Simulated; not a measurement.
# SrMoO3 (Pm-3m): Hubbard U and Hund's J by constrained RPA

Aim: U, U′ and J for the Mo t2g shell of SrMoO3 (Pm-3m).

Main program and level: unnamed code; non-magnetic LDA, then constrained RPA, plane waves, PAW.

This is a report of a sequence of runs, with most program output left out.

### 1. Set-up

It takes space group Pm-3m (No. 221, cubic). Conventional cell: a = 3.976 Å, b = 3.976 Å, c = 3.976 Å, α = 90.00°, β = 90.00°, γ = 90.00°. Nearest to Sr lie 12 O at 2.81 Å. Mo has 6 O at 1.99 Å nearest. Nearest to O lie 2 Mo at 1.99 Å and 4 Sr at 2.81 Å. Farther neighbours and most contacts between anions are not listed.

Structure file:

```cif
data_structure
_symmetry_space_group_name_H-M 'Pm-3m'
_symmetry_Int_Tables_number 221
_cell_length_a 3.9760
_cell_length_b 3.9760
_cell_length_c 3.9760
_cell_angle_alpha 90.000
_cell_angle_beta 90.000
_cell_angle_gamma 90.000
_cell_volume 62.85
loop_
_atom_site_label
_atom_site_type_symbol
_atom_site_symmetry_multiplicity
_atom_site_Wyckoff_symbol
_atom_site_fract_x
_atom_site_fract_y
_atom_site_fract_z
_atom_site_occupancy
Sr1 Sr 1 a 0.00000 0.00000 0.00000 1
Mo1 Mo 1 b 0.50000 0.50000 0.50000 1
O1 O 3 c 0.00000 0.50000 0.50000 1
```

 The program's search for lower electronic states was switched off, so nothing shows that the state found is the lowest. The default PAW set here is soft_2. Its files were made with PBE.

### 2. LDA bands and orbital weights

This step: DFT, LDA, plane waves, PAW.

Contents of input.yaml:

```yaml
crystal:
  lattice:
    - [0.0, -3.976, 0.0]
    - [0.0, 0.0, 3.976]
    - [-3.976, 0.0, 0.0]
  atoms:
    - { symbol: Sr, position: [0.0, 0.0, 0.0] }
    - { symbol: Mo, position: [0.5, 0.5, 0.5] }
    - { symbol: O, position: [0.5, 0.5, 0.0] }
    - { symbol: O, position: [0.5, 0.0, 0.5] }
    - { symbol: O, position: [0.0, 0.5, 0.5] }
kpoints:
  mp_grid: { grid: [6, 6, 6] }
  band_path:
    path:
      - [[0.0, 0.0, 0.0], [0.0, 0.5, 0.0], [0.5, 0.5, 0.0], [0.0, 0.0, 0.0], [0.5, 0.5, 0.5], [0.0, 0.5, 0.0]]
      - [[0.5, 0.5, 0.5], [0.5, 0.5, 0.0]]
    npoints: 10
hamiltonian:
  xc: lda
scf:
  occupations: { method: gaussian, width: 0.08 }
  n_extra_bands: 19
  max_iter: 150
  lower_state_search: "off"
output:
  eigenvalues: true
  fatbands: true
  write_density: true
  write_potential: true
  elf: true
  volumetric_format: npy
```

Started as:

```console
> dft run input.yaml --threads 16 --pin off --max-ram 27648MiB --backend cpu --events-out ev --progress --plain --runs-dir out
```

Run time: 1.7 s. Hardware: 16 threads of Arm Neoverse N1, shared host; peak memory 0.49 GiB.

The electronic bands at the labelled points (eV, zero at the Fermi level):

```
    point  band 18  band 19  band 20  band 21  band 22  band 23  band 24  band 25
        Γ    -4.04    -4.04    -4.04    -2.14    -2.14    -2.14     1.63     1.63
  halfway    -5.08    -4.24    -4.24    -2.04    -0.68    -0.68     1.64     2.65
        X    -5.42    -4.32    -4.32    -1.94     0.55     0.55     1.65     3.64
  halfway    -5.05    -4.85    -4.16    -0.59     0.56     0.77     2.58     4.15
        M    -5.06    -5.05    -3.60     0.58     0.58     1.33     2.79     4.31
  halfway    -4.93    -4.70    -4.27    -0.74    -0.53    -0.14     2.42     3.38
        Γ    -4.04    -4.04    -4.04    -2.14    -2.14    -2.14     1.63     1.63
  halfway    -4.48    -4.48    -4.14    -0.06     0.02     0.02     3.84     3.95
        R    -3.52    -3.52    -3.52     1.63     1.63     1.63     3.24     3.24
  halfway    -4.48    -4.31    -4.05     0.12     0.86     0.91     4.23     4.27
        X    -5.42    -4.32    -4.32    -1.94     0.55     0.55     1.65     3.64
jump to R    -3.52    -3.52    -3.52     1.63     1.63     1.63     3.24     3.24
  halfway    -4.18    -4.18    -3.56     0.99     0.99     1.49     3.54     4.40
        M    -5.06    -5.05    -3.60     0.58     0.58     1.33     2.79     4.31
```

Of the projections kept (Mo 4d, O 2p), the largest for each band there; the rest of the weight can lie on other orbitals:

```csv
point,band 18,band 19,band 20,band 21,band 22,band 23,band 24,band 25
Γ,O 2p 0.98,O 2p 0.98,O 2p 0.98,Mo 4d 0.98,Mo 4d 0.98,Mo 4d 0.98,Mo 4d 0.70,Mo 4d 0.70
X,O 2p 0.93,O 2p 0.97,O 2p 0.97,Mo 4d 1.00,Mo 4d 0.67,Mo 4d 0.67,Mo 4d 0.77,O 2p 0.07
M,O 2p 0.95,O 2p 0.95,O 2p 0.99,Mo 4d 0.68,Mo 4d 0.68,Mo 4d 0.59,Mo 4d 0.63,O 2p 0.10
Γ,O 2p 0.98,O 2p 0.98,O 2p 0.98,Mo 4d 0.98,Mo 4d 0.98,Mo 4d 0.98,Mo 4d 0.70,Mo 4d 0.70
R,O 2p 0.99,O 2p 0.99,O 2p 0.99,Mo 4d 0.61,Mo 4d 0.61,Mo 4d 0.61,-,-
X,O 2p 0.93,O 2p 0.97,O 2p 0.97,Mo 4d 1.00,Mo 4d 0.67,Mo 4d 0.67,Mo 4d 0.77,O 2p 0.07
```

ELF in the ac plane at fractional y = 0.500, with atoms of Mo and O within 0.2 Å of it. It is the smooth field of the valence electrons, not physical close to the nuclei.

Values, 14 rows by 14 columns, each cell a mean:
```
0.02 0.03 0.10 0.38 0.70 0.80 0.68 0.55 0.72 0.79 0.62 0.28 0.06 0.03
0.07 0.05 0.07 0.22 0.52 0.75 0.79 0.78 0.79 0.69 0.44 0.16 0.06 0.06
0.34 0.25 0.13 0.12 0.23 0.38 0.46 0.48 0.44 0.33 0.19 0.11 0.16 0.28
0.68 0.59 0.34 0.15 0.14 0.21 0.26 0.27 0.25 0.19 0.13 0.19 0.44 0.62
0.80 0.78 0.59 0.24 0.23 0.51 0.61 0.61 0.60 0.42 0.19 0.33 0.69 0.79
0.63 0.75 0.73 0.32 0.33 0.70 0.69 0.61 0.72 0.60 0.25 0.44 0.79 0.72
0.32 0.63 0.75 0.34 0.36 0.68 0.54 0.35 0.61 0.61 0.27 0.48 0.78 0.55
0.55 0.72 0.74 0.33 0.34 0.69 0.65 0.54 0.69 0.61 0.26 0.46 0.79 0.68
0.79 0.80 0.66 0.27 0.27 0.61 0.69 0.68 0.70 0.51 0.21 0.38 0.75 0.80
0.74 0.67 0.42 0.18 0.16 0.27 0.34 0.36 0.33 0.23 0.14 0.23 0.52 0.70
0.45 0.34 0.17 0.12 0.18 0.27 0.33 0.34 0.32 0.24 0.15 0.12 0.22 0.38
0.13 0.09 0.08 0.17 0.42 0.66 0.74 0.75 0.73 0.59 0.34 0.13 0.07 0.10
0.03 0.03 0.09 0.34 0.67 0.80 0.72 0.63 0.75 0.78 0.59 0.25 0.05 0.03
0.02 0.03 0.13 0.45 0.74 0.79 0.55 0.32 0.63 0.80 0.68 0.34 0.07 0.02
```
Columns run along a (4.0 Å), rows up along c (4.0 Å). Atoms in or near the plane, at fractional coordinates: Mo at (0.50, 0.50), O at (0.50, 0.00), O at (0.00, 0.50).

Valence density in the ac plane at fractional y = 0.500, with atoms of Mo and O within 0.2 Å of it. It is the smooth field of the valence electrons, not physical close to the nuclei.

Ten even steps from '0' (0.0 e/Å³) to '9' (7.2 e/Å³), each cell a mean:
```
00000368520000
00000134210000
00000011100000
00000011100000
21000244310012
75201578731125
97212689841148
85211588741136
32101356520013
00000112100000
00000011000000
00000122200000
00000257510000
00000389720000
```
Columns run along a (4.0 Å), rows up along c (4.0 Å). Atoms in or near the plane, at fractional coordinates: Mo at (0.50, 0.50), O at (0.50, 0.00), O at (0.00, 0.50).

### 3. Constrained RPA: Mo t2g, bands v1 to c2, 6×6×6 mesh, medium accuracy

Constrained RPA screens the interaction with every transition except those inside the target bands, which a later many-body model would treat itself.

This step: constrained RPA on LDA, plane waves, PAW.

input.yaml, the sections that differ from step 2:

```yaml
kpoints:
  mp_grid: { grid: [6, 6, 6] }
output:
  crpa:
    kmesh: [6, 6, 6]
    target_bands: [v1, c2]
    projections: [{ species: Mo, l: d, shell: 4, orbitals: [dxz, dyz, dxy] }]
  local_orbitals:
    kmesh: [6, 6, 6]
    orbitals: [{ species: Mo, l: d, shell: 4, orbitals: [dxz, dyz, dxy] }]
    window: { bands: [v1, c2] }
    seedname: lo
# crystal, hamiltonian, scf: as in step 2
```

Wall time 67 s (16 threads); peak memory 0.99 GiB; 15 min of CPU time.

Numbers from this step:

* U: 3.008 eV
* U prime (inter-orbital): 2.404 eV
* J: 0.2897 eV
* bare V: 11.55 eV
* bare J: 0.4033 eV
* stated bound on U: 0.003608 eV
* U over bare V: 0.2604
* electrons in the window: 2.000
* head of the constrained inverse dielectric matrix: 0.2069
* least eigenvalue of the projection's overlap: 0.5937
* target functions: 3
* bands in the sums: 46
* r.m.s. miss of the model bands: 0.003815 eV
* width of the target bands: 3.775 eV
* weight of the projected orbitals in the window: 0.7203

On the Mo t2g shell, screening brings the on-site interaction from 11.6 eV down to U = 3.01 eV.

Kanamori averages over each shell's functions. Crpa shells, by row:

| site | element | shell | orbitals | U (eV) | U' (eV) | J (eV) | bare V (eV) | bare V' (eV) | bare J (eV) | bound on U (eV) |
| --- | --- | --- | --- | --- | --- | --- | --- | --- | --- | --- |
| 2 | Mo | 4D | 3 | 3.008 | 2.404 | 0.2897 | 11.55 | 10.65 | 0.4033 | 0.003608 |

Density-density elements U_iijj, eV. U matrix, by row:

```
orbital  Mo2 dxz  Mo2 dyz  Mo2 dxy
Mo2 dxz    3.008    2.404    2.404
Mo2 dyz    2.404    3.008    2.404
Mo2 dxy    2.404    2.404    3.008
```

Exchange elements U_ijji, eV. J matrix, by row:

| orbital | Mo2 dxz | Mo2 dyz | Mo2 dxy |
| --- | --- | --- | --- |
| Mo2 dxz | - | 0.29 | 0.29 |
| Mo2 dyz | 0.29 | - | 0.29 |
| Mo2 dxy | 0.29 | 0.29 | - |

Projected local orbitals of the target window. Electronic bands along the path, in eV, zero at the Fermi level; # counts the bands kept:

```csv
point,#1,#2,#3
Γ,-2.14,-2.14,-2.14
halfway,-2.04,-0.67,-0.67
X,-1.94,0.55,0.55
halfway,-0.58,0.56,0.77
M,0.58,0.58,1.33
halfway,-0.74,-0.52,-0.15
Γ,-2.14,-2.14,-2.14
halfway,-0.07,0.01,0.01
R,1.63,1.63,1.63
halfway,0.11,0.86,0.91
X,-1.94,0.55,0.55
jump to R,1.63,1.63,1.63
halfway,0.99,0.99,1.49
M,0.58,0.58,1.33
```

The same for Kohn-Sham, solved directly:

```
point     #1     #2     #3
    Γ  -2.14  -2.14  -2.14
    X  -1.94   0.55   0.55
    M   0.58   0.58   1.33
    Γ  -2.14  -2.14  -2.14
    R   1.63   1.63   1.63
    X  -1.94   0.55   0.55
    R   1.63   1.63   1.63
    M   0.58   0.58   1.33
```

Onsite levels, by row:

```csv
orbital,level less Fermi level (eV)
Mo2 dxz,0.0946
Mo2 dyz,0.0946
Mo2 dxy,0.0946
```

Largest distinct elements between sites. Hoppings, by row:

| from | to | cell | distance (Å) | t (eV) |
| --- | --- | --- | --- | --- |
| Mo2 dxy | Mo2 dxy | 1 0 0 | 3.976 | -0.4058 |
| Mo2 dyz | Mo2 dyz | 1 -1 0 | 5.623 | -0.1032 |
| Mo2 dyz | Mo2 dyz | 0 0 1 | 3.976 | -0.0443 |
| Mo2 dxy | Mo2 dxy | 0 0 2 | 7.952 | 0.0201 |
| Mo2 dyz | Mo2 dyz | -1 2 0 | 8.891 | -0.0141 |
| Mo2 dyz | Mo2 dxy | 0 -1 1 | 5.623 | 0.0113 |
| Mo2 dyz | Mo2 dyz | -2 2 0 | 11.25 | -0.008 |
| Mo2 dxz | Mo2 dxz | -1 1 1 | 6.887 | -0.0062 |
| Mo2 dxz | Mo2 dyz | -1 -1 1 | 6.887 | -0.0054 |
| Mo2 dxy | Mo2 dxy | 1 -1 0 | 5.623 | 0.0048 |
| Mo2 dxy | Mo2 dxy | -2 1 0 | 8.891 | 0.0037 |
| Mo2 dxz | Mo2 dxz | 0 0 -3 | 11.93 | -0.0029 |

### 4. Constrained RPA: Mo t2g + anion p, bands v10 to c2, 6×6×6 mesh, medium accuracy

input.yaml, the sections that differ from step 3:

```yaml
output:
  crpa:
    kmesh: [6, 6, 6]
    target_bands: [v10, c2]
    projections:
      - { species: Mo, l: d, shell: 4, orbitals: [dxz, dyz, dxy] }
      - { species: O, l: p, shell: 2 }
  local_orbitals:
    kmesh: [6, 6, 6]
    orbitals:
      - { species: Mo, l: d, shell: 4, orbitals: [dxz, dyz, dxy] }
      - { species: O, l: p, shell: 2 }
    window: { bands: [v10, c2] }
    seedname: lo
# crystal, kpoints, hamiltonian, scf: as in step 3
```

Elapsed: 6.8 min, on 16 threads; peak memory 1.2 GiB.

Numbers from this step:

```
U                                                 : 4.981 eV
U prime (inter-orbital)                           : 4.100 eV
J                                                 : 0.4509 eV
bare V                                            : 14.34 eV
bare J                                            : 0.6061 eV
stated bound on U                                 : 0.006843 eV
U over bare V                                     : 0.3473
electrons in the window                           : 20.00
head of the constrained inverse dielectric matrix : 0.2571
least eigenvalue of the projection's overlap      : 0.5759
target functions                                  : 12
bands in the sums                                 : 46
r.m.s. miss of the model bands                    : 0.001755 eV
width of the target bands                         : 10.25 eV
weight of the projected orbitals in the window    : 0.9496
```

On the Mo t2g shell, screening brings the on-site interaction from 14.3 eV down to U = 4.98 eV.

Kanamori averages over each shell's functions. Crpa shells, by row:

| site | element | shell | orbitals | U (eV) | U' (eV) | J (eV) | bare V (eV) | bare V' (eV) | bare J (eV) | bound on U (eV) |
| --- | --- | --- | --- | --- | --- | --- | --- | --- | --- | --- |
| 2 | Mo | 4D | 3 | 4.981 | 4.1 | 0.4509 | 14.34 | 13.17 | 0.6061 | 0.006843 |
| 3 | O | 2P | 3 | 6.04 | 4.681 | 0.6231 | 17.97 | 16.17 | 0.8189 | 0.0114 |
| 4 | O | 2P | 3 | 6.04 | 4.681 | 0.6231 | 17.97 | 16.17 | 0.8189 | 0.0114 |
| 5 | O | 2P | 3 | 6.04 | 4.681 | 0.6231 | 17.97 | 16.17 | 0.8189 | 0.0114 |

Density-density elements U_iijj, eV. U matrix, by row:

```csv
orbital,Mo2 dxz,Mo2 dyz,Mo2 dxy,O3 pz,O3 px,O3 py,O4 pz,O4 px,O4 py,O5 pz,O5 px,O5 py
Mo2 dxz,4.981,4.1,4.1,2.055,2.375,1.993,2.375,2.055,1.993,1.802,1.802,2.059
Mo2 dyz,4.1,4.981,4.1,1.802,2.059,1.802,2.375,1.993,2.055,2.055,1.993,2.375
Mo2 dxy,4.1,4.1,4.981,1.993,2.375,2.055,2.059,1.802,1.802,1.993,2.055,2.375
O3 pz,2.055,1.802,1.993,6.284,4.567,4.909,1.404,1.456,1.359,1.298,1.359,1.339
O3 px,2.375,2.059,2.375,4.567,5.551,4.567,1.428,1.404,1.339,1.339,1.404,1.428
O3 py,1.993,1.802,2.055,4.909,4.567,6.284,1.339,1.359,1.298,1.359,1.456,1.404
O4 pz,2.375,2.375,2.059,1.404,1.428,1.339,5.551,4.567,4.567,1.404,1.339,1.428
O4 px,2.055,1.993,1.802,1.456,1.404,1.359,4.567,6.284,4.909,1.359,1.298,1.339
O4 py,1.993,2.055,1.802,1.359,1.339,1.298,4.567,4.909,6.284,1.456,1.359,1.404
O5 pz,1.802,2.055,1.993,1.298,1.339,1.359,1.404,1.359,1.456,6.284,4.909,4.567
O5 px,1.802,1.993,2.055,1.359,1.404,1.456,1.339,1.298,1.359,4.909,6.284,4.567
O5 py,2.059,2.375,2.375,1.339,1.428,1.404,1.428,1.339,1.404,4.567,4.567,5.551
```

Exchange elements U_ijji, eV. J matrix, by row:

| orbital | Mo2 dxz | Mo2 dyz | Mo2 dxy | O3 pz | O3 px | O3 py | O4 pz | O4 px | O4 py | O5 pz | O5 px | O5 py |
| --- | --- | --- | --- | --- | --- | --- | --- | --- | --- | --- | --- | --- |
| Mo2 dxz | - | 0.451 | 0.451 | 0.055 | 0.105 | 0.011 | 0.105 | 0.055 | 0.011 | 0.009 | 0.009 | 0.043 |
| Mo2 dyz | 0.451 | - | 0.451 | 0.009 | 0.043 | 0.009 | 0.105 | 0.011 | 0.055 | 0.055 | 0.011 | 0.105 |
| Mo2 dxy | 0.451 | 0.451 | - | 0.011 | 0.105 | 0.055 | 0.043 | 0.009 | 0.009 | 0.011 | 0.055 | 0.105 |
| O3 pz | 0.055 | 0.009 | 0.011 | - | 0.591 | 0.688 | 0.005 | 0.011 | 0.003 | 0.001 | 0.003 | 0.001 |
| O3 px | 0.105 | 0.043 | 0.105 | 0.591 | - | 0.591 | 0.009 | 0.005 | 0.001 | 0.001 | 0.005 | 0.009 |
| O3 py | 0.011 | 0.009 | 0.055 | 0.688 | 0.591 | - | 0.001 | 0.003 | 0.001 | 0.003 | 0.011 | 0.005 |
| O4 pz | 0.105 | 0.105 | 0.043 | 0.005 | 0.009 | 0.001 | - | 0.591 | 0.591 | 0.005 | 0.001 | 0.009 |
| O4 px | 0.055 | 0.011 | 0.009 | 0.011 | 0.005 | 0.003 | 0.591 | - | 0.688 | 0.003 | 0.001 | 0.001 |
| O4 py | 0.011 | 0.055 | 0.009 | 0.003 | 0.001 | 0.001 | 0.591 | 0.688 | - | 0.011 | 0.003 | 0.005 |
| O5 pz | 0.009 | 0.055 | 0.011 | 0.001 | 0.001 | 0.003 | 0.005 | 0.003 | 0.011 | - | 0.688 | 0.591 |
| O5 px | 0.009 | 0.011 | 0.055 | 0.003 | 0.005 | 0.011 | 0.001 | 0.001 | 0.003 | 0.688 | - | 0.591 |
| O5 py | 0.043 | 0.105 | 0.105 | 0.001 | 0.009 | 0.005 | 0.009 | 0.001 | 0.005 | 0.591 | 0.591 | - |

Projected local orbitals of the target window. The electronic bands at the labelled points (eV, zero at the Fermi level; # counts the bands kept):

| point | #7 | #8 | #9 | #10 | #11 | #12 |
| --- | --- | --- | --- | --- | --- | --- |
| Γ | -4.04 | -4.04 | -4.04 | -2.14 | -2.14 | -2.14 |
| halfway | -5.08 | -4.24 | -4.24 | -2.04 | -0.68 | -0.68 |
| X | -5.42 | -4.32 | -4.32 | -1.94 | 0.55 | 0.55 |
| halfway | -5.05 | -4.85 | -4.16 | -0.59 | 0.56 | 0.77 |
| M | -5.06 | -5.05 | -3.60 | 0.58 | 0.58 | 1.33 |
| halfway | -4.93 | -4.69 | -4.27 | -0.74 | -0.53 | -0.14 |
| Γ | -4.04 | -4.04 | -4.04 | -2.14 | -2.14 | -2.14 |
| halfway | -4.48 | -4.48 | -4.13 | -0.06 | 0.01 | 0.01 |
| R | -3.52 | -3.52 | -3.52 | 1.63 | 1.63 | 1.63 |
| halfway | -4.48 | -4.31 | -4.05 | 0.11 | 0.86 | 0.91 |
| X | -5.42 | -4.32 | -4.32 | -1.94 | 0.55 | 0.55 |
| jump to R | -3.52 | -3.52 | -3.52 | 1.63 | 1.63 | 1.63 |
| halfway | -4.18 | -4.18 | -3.56 | 0.99 | 0.99 | 1.49 |
| M | -5.06 | -5.05 | -3.60 | 0.58 | 0.58 | 1.33 |

The same for Kohn-Sham, solved directly:

| point | #7 | #8 | #9 | #10 | #11 | #12 |
| --- | --- | --- | --- | --- | --- | --- |
| Γ | -4.04 | -4.04 | -4.04 | -2.14 | -2.14 | -2.14 |
| X | -5.42 | -4.32 | -4.32 | -1.94 | 0.55 | 0.55 |
| M | -5.06 | -5.05 | -3.60 | 0.58 | 0.58 | 1.33 |
| Γ | -4.04 | -4.04 | -4.04 | -2.14 | -2.14 | -2.14 |
| R | -3.52 | -3.52 | -3.52 | 1.63 | 1.63 | 1.63 |
| X | -5.42 | -4.32 | -4.32 | -1.94 | 0.55 | 0.55 |
| R | -3.52 | -3.52 | -3.52 | 1.63 | 1.63 | 1.63 |
| M | -5.06 | -5.05 | -3.60 | 0.58 | 0.58 | 1.33 |

Onsite levels, by row:

```csv
orbital,level less Fermi level (eV)
Mo2 dxz,-1.778
Mo2 dyz,-1.778
Mo2 dxy,-1.778
O3 pz,-4.745
O3 px,-6.859
O3 py,-4.745
O4 pz,-6.859
O4 px,-4.745
O4 py,-4.745
O5 pz,-4.745
O5 px,-4.745
O5 py,-6.859
```

Largest distinct elements between sites. Hoppings, by row:

| from | to | cell | distance (Å) | t (eV) |
| --- | --- | --- | --- | --- |
| Mo2 dxy | O3 py | 0 0 0 | 1.988 | -1.552 |
| O3 px | O3 px | 0 0 -1 | 3.976 | 0.8607 |
| O5 px | O5 px | -1 0 0 | 3.976 | -0.2638 |
| O3 px | O5 px | 1 0 0 | 2.811 | 0.1843 |
| O5 pz | O4 py | -1 0 0 | 2.811 | -0.1711 |
| O4 px | O5 px | 1 0 0 | 2.811 | -0.0708 |
| O3 pz | O3 pz | 1 -1 0 | 5.623 | 0.0607 |
| O3 px | O3 px | 0 0 -2 | 7.952 | 0.0538 |
| Mo2 dxy | Mo2 dxy | 0 0 -1 | 3.976 | -0.0534 |
| O5 py | O3 px | 0 0 0 | 2.811 | 0.0519 |
| O4 px | O4 py | -1 0 1 | 5.623 | -0.0514 |
| O5 px | O5 px | 0 0 -1 | 3.976 | 0.0445 |

### 5. The windows together

Times are wall times on 16 threads of Arm Neoverse N1, shared host, good to a factor of about two.

```
          target   bands  functions  width (eV)  bare V (eV)  U (eV)  U′ (eV)  J (eV)   U/V     time
          Mo t2g   v1–c2          3        3.77        11.55    3.01     2.40    0.29  0.26     67 s
Mo t2g + anion p  v10–c2         12       10.25        14.34    4.98     4.10    0.45  0.35  6.8 min
```

### 6. Beside a published calculation

Published values for Mo t2g (constrained RPA on LDA, LAPW basis, projected t2g orbitals; Vaugier, Jiang, Biermann, Phys. Rev. B 86, 165105 (2012), Table III, arXiv:1206.3533):

```csv
quantity,here (eV),published (eV),difference (%)
U,3.01,3,+0
J,0.29,0.31,−7
bare V,11.55,11.6,+0
```

### 7. Outcome

- Mo t2g: U 3.01 eV, U′ 2.40 eV, J 0.29 eV, bare V 11.6 eV
- Mo t2g + anion p: U 4.98 eV, U′ 4.10 eV, J 0.45 eV, bare V 14.3 eV
- method: constrained RPA on non-magnetic LDA, 6×6×6 mesh, static; search for lower states off

What this shows: For Mo t2g, screening cuts the on-site interaction from 11.55 eV to 3.01 eV (26 %), while J goes only from 0.40 eV to 0.29 eV: the monopole is screened far more than the multipoles. U − 2J differs from U′ by +0.03 eV, so the Kanamori relation holds well. U is 0.80 times the width of the target bands. With the window Mo t2g + anion p U becomes 4.98 eV and the bare V 14.34 eV, so U/V goes from 0.26 to 0.35. The published U of 3 eV, itself a calculation in another basis and with its own orbitals, lies −0.01 eV from this one. The parent state is non-magnetic and the interaction static (zero frequency); U depends on the window and the orbitals, so it belongs to this model alone. The bands cross the Fermi level under this constraint, which need not be the crystal's state: magnetic order, correlation or a lattice distortion may open a gap. A window that holds the anion p bands defines a model with explicit ligands; its U belongs to that model and is not the U of DFT+U.

[Paths, hosts, dates, memory and timing lines, banners, echoed tables and standing remarks are left out of the program output.]

[Logs are printed without paths, hosts, clocks, repeated set-up lines and the standing remarks that a program may print on its own settings, such as how far it seeks lower states.]

[Runs of the session that timed out or met a known fault of the program may be left out.]

[Hosts, paths, dates, database ids (printed as entryN), source tags and the programs' standing remarks are cut or masked in the printed files.]
